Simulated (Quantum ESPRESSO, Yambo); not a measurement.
CdS (Hawleyite), treated twice.

```xyz
2
Lattice="0.0000 2.9165 2.9165 2.9165 0.0000 2.9165 2.9165 2.9165 0.0000" Properties=species:S:1:pos:R:3 pbc="T T T"
Cd    0.0000    0.0000    0.0000
S     1.4582    1.4583    1.4582
```

The cell and positions come from the Crystallography Open Database and are kept as given unless a step says otherwise.

The first (Yambo, G0W0 on PBE, norm-conserving files, 4×4×4 mesh, 251 bands, screening to 231.3 eV, Godby-Needs plasmon pole) moved the gap on the mesh from 1.14 eV to 2.20 eV.

**Question.** What gap does the second give (Yambo, one-shot Hartree-Fock on PBE, norm-conserving files, 4×4×4 mesh, 251 bands, static)?

8.00 eV, that is +5.80 eV from the first. Without screening, exchange opens the gap far too much.

The 4×4×4 mesh is coarse for this cell, which bears on the long-range parts of exchange and screening.

The many-body steps are scalar-relativistic: spin-orbit coupling is not in them.

Measured cost of this study's runs, whether or not they are used above (CdS, 2 atoms, cutoff 94 Ry), all on 8 MPI ranks of Arm Neoverse V2, shared host:

| program | run | level | k-mesh | bands | screening cutoff | frequencies | wall time |
| --- | --- | --- | --- | --- | --- | --- | --- |
| Quantum ESPRESSO's pw.x | SCF | PBE | 6×6×6 | – | – | – | 4.3 s |
| Quantum ESPRESSO's pw.x | states at fixed density | PBE | 4×4×4 | 598 | – | – | 81 s |

Each time is that of one step. Some steps read the files of earlier runs, which need not all be listed here.

[Paths, hosts, dates, memory and timing lines, banners, echoed tables and standing remarks are left out of the program output.]

[Logs are printed without paths, hosts, clocks, repeated set-up lines and the standing remarks that a program may print on its own settings, such as how far it seeks lower states.]

[Runs of the session that timed out or met a known fault of the program may be left out.]

[Hosts, paths, dates, database ids (printed as entryN), source tags and the programs' standing remarks are cut or masked in the printed files.]

[This study's Quantum ESPRESSO runs used version 7.5.]
